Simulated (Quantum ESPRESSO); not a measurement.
# Wannier-interpolated electron–phonon scattering in NbC (Fm-3m), part 2 of 2

Wanted: λ, Tc and ρ(T) of NbC (Fm-3m) from Quantum ESPRESSO and EPW.

Quantum ESPRESSO 7.5; DFT LDA, scalar-relativistic, plane waves, PseudoDojo 0.4.1 norm-conserving pseudopotentials.

So far, coupling constant λ: step 8 (coupling and Tc: fine k 16×16×16, q 8×8×8, width 0.15 eV, window 0.61 eV) 1.14; step 12 (coupling and Tc: fine k 26×26×26, q 13×13×13, width 0.1 eV, window 0.41 eV) 0.841. Also resistivity at 300 K (μΩ cm): step 9 (resistivity: fine k 20×20×20, q 10×10×10, adaptive width …) 26.4; step 11 (fine q mesh 13×13×13, fine mesh 26×26×26) 17.1; step 13 (fine q mesh 16×16×16, fine mesh 32×32×32) 19.1.

## (14) Coupling and Tc: fine k 26×26×26, q 13×13×13, width 0.05 eV, window 0.3 eV

The sum is repeated with other delta width and window to test it.

a2f-3.in reads:

```
--
 &inputepw
    prefix='x',
    outdir='./tmp',
    dvscf_dir='./save',
    elph=.true.,
    etf_mem=1,
    nbndsub=10,
    bands_skipped='exclude_bands = 1-4',
    use_ws=.true.,
    vme='wannier',
    asr_typ='crystal',
    nk1=9,
    nk2=9,
    nk3=9,
    nq1=3,
    nq2=3,
    nq3=3,
    amass(1)=92.9064,
    amass(2)=12.011,
    epwwrite=.false.,
    epwread=.true.,
    wannierize=.false.,
    nkf1=26,
    nkf2=26,
    nkf3=26,
    nqf1=13,
    nqf2=13,
    nqf3=13,
    mp_mesh_k=.true.,
    ephwrite=.true.,
    eliashberg=.true.,
    liso=.true.,
    limag=.true.,
    tc_linear=.true.,
    tc_linear_solver='lapack',
    fsthick=0.3,
    degaussw=0.05,
    degaussq=0.5,
    nqstep=500,
    muc=0.13,
    wscut=0.3,
    nsiter=500,
    nstemp=7,
    temps=0.5 1.0 2.0 4.0 8.0 16.0 32.0,
 /
```

The run is started by

```
$ OMP_NUM_THREADS=1 mpirun -n 8 epw.x -nk 8 -in a2f-3.in > a2f-3.out
```

The job ended after 6.5 min (8 MPI ranks of Arm Neoverse V1, shared host).

This step gave:

| Property | Result |
| --- | --- |
| coupling constant λ | 1.112 |
| log mean phonon energy ħω_log | 28.85 meV |
| density of states at the Fermi level | 0.4588 states/eV a spin and cell |

The a2F has structure finer than the step of the table below, so its rows give means over 2.5 meV, whole bins alone (the curve runs from 0.188 to 93.4 meV). Peaks (meV: height): 19.72: 1.06, 24.98: 1.23, 29.49: 0.410, 70.82: 0.928, 76.08: 1.04.

The a2F by phonon energy; means over each step:

```tsv
phonon energy (meV)	a2F
2.5	0
5.0	1.4e-4
7.5	0.00171
10.0	0.00522
12.5	0.0116
15.0	0.113
17.5	0.645
20.0	0.861
22.5	0.462
25.0	0.906
27.5	0.307
30.0	0.377
32.5	0.182
35.0	3.7e-4
37.5	0
40.0	0
42.5	0
45.0	0
47.5	0
50.0	0
52.5	0
55.0	0
57.5	0
60.0	0
62.5	0
65.0	0.00950
67.5	0.309
70.0	0.794
72.5	0.703
75.0	0.911
77.5	0.586
80.0	0.238
82.5	0.0950
85.0	0.0366
87.5	2.8e-4
90.0	0
```

λ = 1.11 and ħω_log = 28.8 meV, against 0.841 and 29.3 with fine k 26×26×26, q 13×13×13, width 0.1 eV (+32 % in λ). The eigenvalue passes 1 near 28 K.

## (15) Coupling and Tc: fine k 32×32×32, q 16×16×16, width 0.1 eV, window 0.41 eV

a2f-4.in, as its differences from a2f-3.in of step 14:

```diff
@@ -23,8 +23,8 @@
     wannierize=.false.,
-    nkf1=26,
-    nkf2=26,
-    nkf3=26,
-    nqf1=13,
-    nqf2=13,
-    nqf3=13,
+    nkf1=32,
+    nkf2=32,
+    nkf3=32,
+    nqf1=16,
+    nqf2=16,
+    nqf3=16,
     mp_mesh_k=.true.,
@@ -36,4 +36,4 @@
     tc_linear_solver='lapack',
-    fsthick=0.3,
-    degaussw=0.05,
+    fsthick=0.41,
+    degaussw=0.1,
     degaussq=0.5,
```

The run is started by

```
$ OMP_NUM_THREADS=1 mpirun -n 8 epw.x -nk 8 -in a2f-4.in > a2f-4.out
```

The job ended after 15 min (8 MPI ranks).

This step gave:

```
coupling constant λ                  : 0.7996
log mean phonon energy ħω_log        : 30.08 meV
density of states at the Fermi level : 0.3596 states/eV a spin and cell
Fermi level on the fine mesh         : 19.29 eV
```

The a2F has structure finer than the step of the table below, so its rows give means over 5 meV, whole bins alone (the curve runs from 0.188 to 93.7 meV). Peaks (meV: height): 19.8: 0.866, 25.1: 0.784, 30.3: 0.345, 70.3: 0.758, 75.6: 0.721.

A2F against phonon energy; means over each step:

```tsv
phonon energy (meV)	a2F
5	5.6e-4
10	0.00321
15	0.0913
20	0.535
25	0.447
30	0.269
35	0.00686
40	0
45	0
50	0
55	0
60	0
65	0.0389
70	0.614
75	0.617
80	0.194
85	0.0246
90	0
```

Tc lies where the eigenvalue is 1; mu* = 0.13. Eigenvalue against temperature:

```tsv
T (K)	largest eigenvalue of the linearised gap equation
0.5	3.23
1	2.773
2	2.318
4	1.867
8	1.421
16	0.9817
32	0.5578
```

λ = 0.800 and ħω_log = 30.1 meV, against 1.11 and 28.8 with fine k 26×26×26, q 13×13×13, width 0.05 eV (-28 % in λ). The eigenvalue passes 1 near 16 K.

## (16) Summary of results

* Wannier functions, band error: 10 functions; 7 meV r.m.s.
* coupling constant λ, fine k 32×32×32, q 16×16×16, width 0.1 eV, window 0.41 eV: 0.800
* ħω_log: 30.1 meV
* Tc at μ* = 0.13, Allen–Dynes: 14 K
* resistivity at 300 K, 20×20×20: 26.4 μΩ cm
* resistivity at 300 K, 26×26×26: 17.1 μΩ cm
* resistivity at 300 K, 32×32×32: 19.1 μΩ cm

What this shows: Step 14: The coupling constant from the curve is λ = 1.1; modes below 24.2 meV give half. Step 15: Twice the integral of α²F/ω over this curve gives λ = 0.81, half of it from below 25.1 meV. Step 15: The most distinct maxima of the a2F lie at 19.8, 25.1, 30.3, 70.3 and 75.6 meV, the highest at 19.8 meV. On the finest meshes run, NbC (Fm-3m) has λ = 0.80 and a phonon-limited resistivity of 19.1 μΩ cm at 300 K. The last refinement of the mesh moved the resistivity by 12 %, so it is not converged, and no rank of the meshes against a measured value means much. On the finest mesh the adaptive width still reaches 0.31 eV against a window of 0.32 eV; the window, which cuts off final states, was not widened. N(E_F) runs from 0.36 to 0.46 states/eV a spin over these sums; λ is quoted for fine k 32×32×32, q 16×16×16, width 0.1 eV, and it is not converged. The Eliashberg Tc is interpolated in log T between temperatures a factor of two apart, and its μ* acts up to a cut-off of 0.3 eV, so it weighs less than the same number in Allen and Dynes's formula. The relaxed volume lies -2.6 % from the database entry, which shifts the phonons and with them λ and ρ. Over the sums on sound settings, λ spans 0.800 to 1.14, and the Allen–Dynes Tc 14 to 29 K. Between 150 and 500 K the resistivity rises by a factor of 2.66, against 3.33 for a straight line through the origin; phonon scattering should fall faster than that line on cooling, so the temperature dependence is not converged. The rows at 150, 200, 273, 300 and 400 K moved by more than 10 % in the last refinement. The Sommerfeld coefficient follows from γ = (π²/3) k_B² N(E_F)(1 + λ), with twice the density of states a spin that EPW reads on the fine mesh at this width. The q mesh of ph.x (3×3×3), the k mesh and smearing of the ground state (9×9×9) and EPW's coarse k mesh (9×9×9) were not varied. Only scattering by harmonic phonons counts; impurities, grain boundaries and thermal expansion are left out, and μ* is typed.

Comparison with the measured values:

| quantity | measured | k 16×16×16, 0.15 eV | k 26×26×26, 0.1 eV | k 26×26×26, 0.05 eV | k 32×32×32, 0.1 eV | Allen–Dynes | Eliashberg |
| --- | --- | --- | --- | --- | --- | --- | --- |
| Sommerfeld coefficient γ (per mole of NbC) (mJ/(mol K²)) | 3.01 | 3.80 (+26.2 %) | 3.77 (+25.4 %) | 4.57 (+51.8 %) | 3.05 (+1.4 %) | - | - |
| superconducting transition temperature (μ* = 0.13) (kelvin) | 11.5 | - | - | - | - | 13.79 (+19.9 %) | 15.54 (+35.2 %) |

Measured values from arxiv:2010.14259 (2020) and arxiv:2006.02321 (2020).

**Verdict.** For the Sommerfeld coefficient γ, of the levels listed nearest comes k 32×32×32, 0.1 eV (+1.4 %, good agreement) and farthest k 26×26×26, 0.05 eV (+51.8 %, a clear miss). For the superconducting transition temperature, of the levels listed nearest comes Allen–Dynes (+19.9 %, fair agreement) and farthest Eliashberg (+35.2 %, a clear miss). Limits of convergence are named above.

[The logs of pw.x and epw.x are selected lines.]

[Logs are printed without paths, hosts, clocks, repeated set-up lines and the standing remarks that a program may print on its own settings, such as how far it seeks lower states.]

[Hosts, paths, dates, database ids (printed as entryN), source tags and the programs' standing remarks are cut or masked in the printed files.]
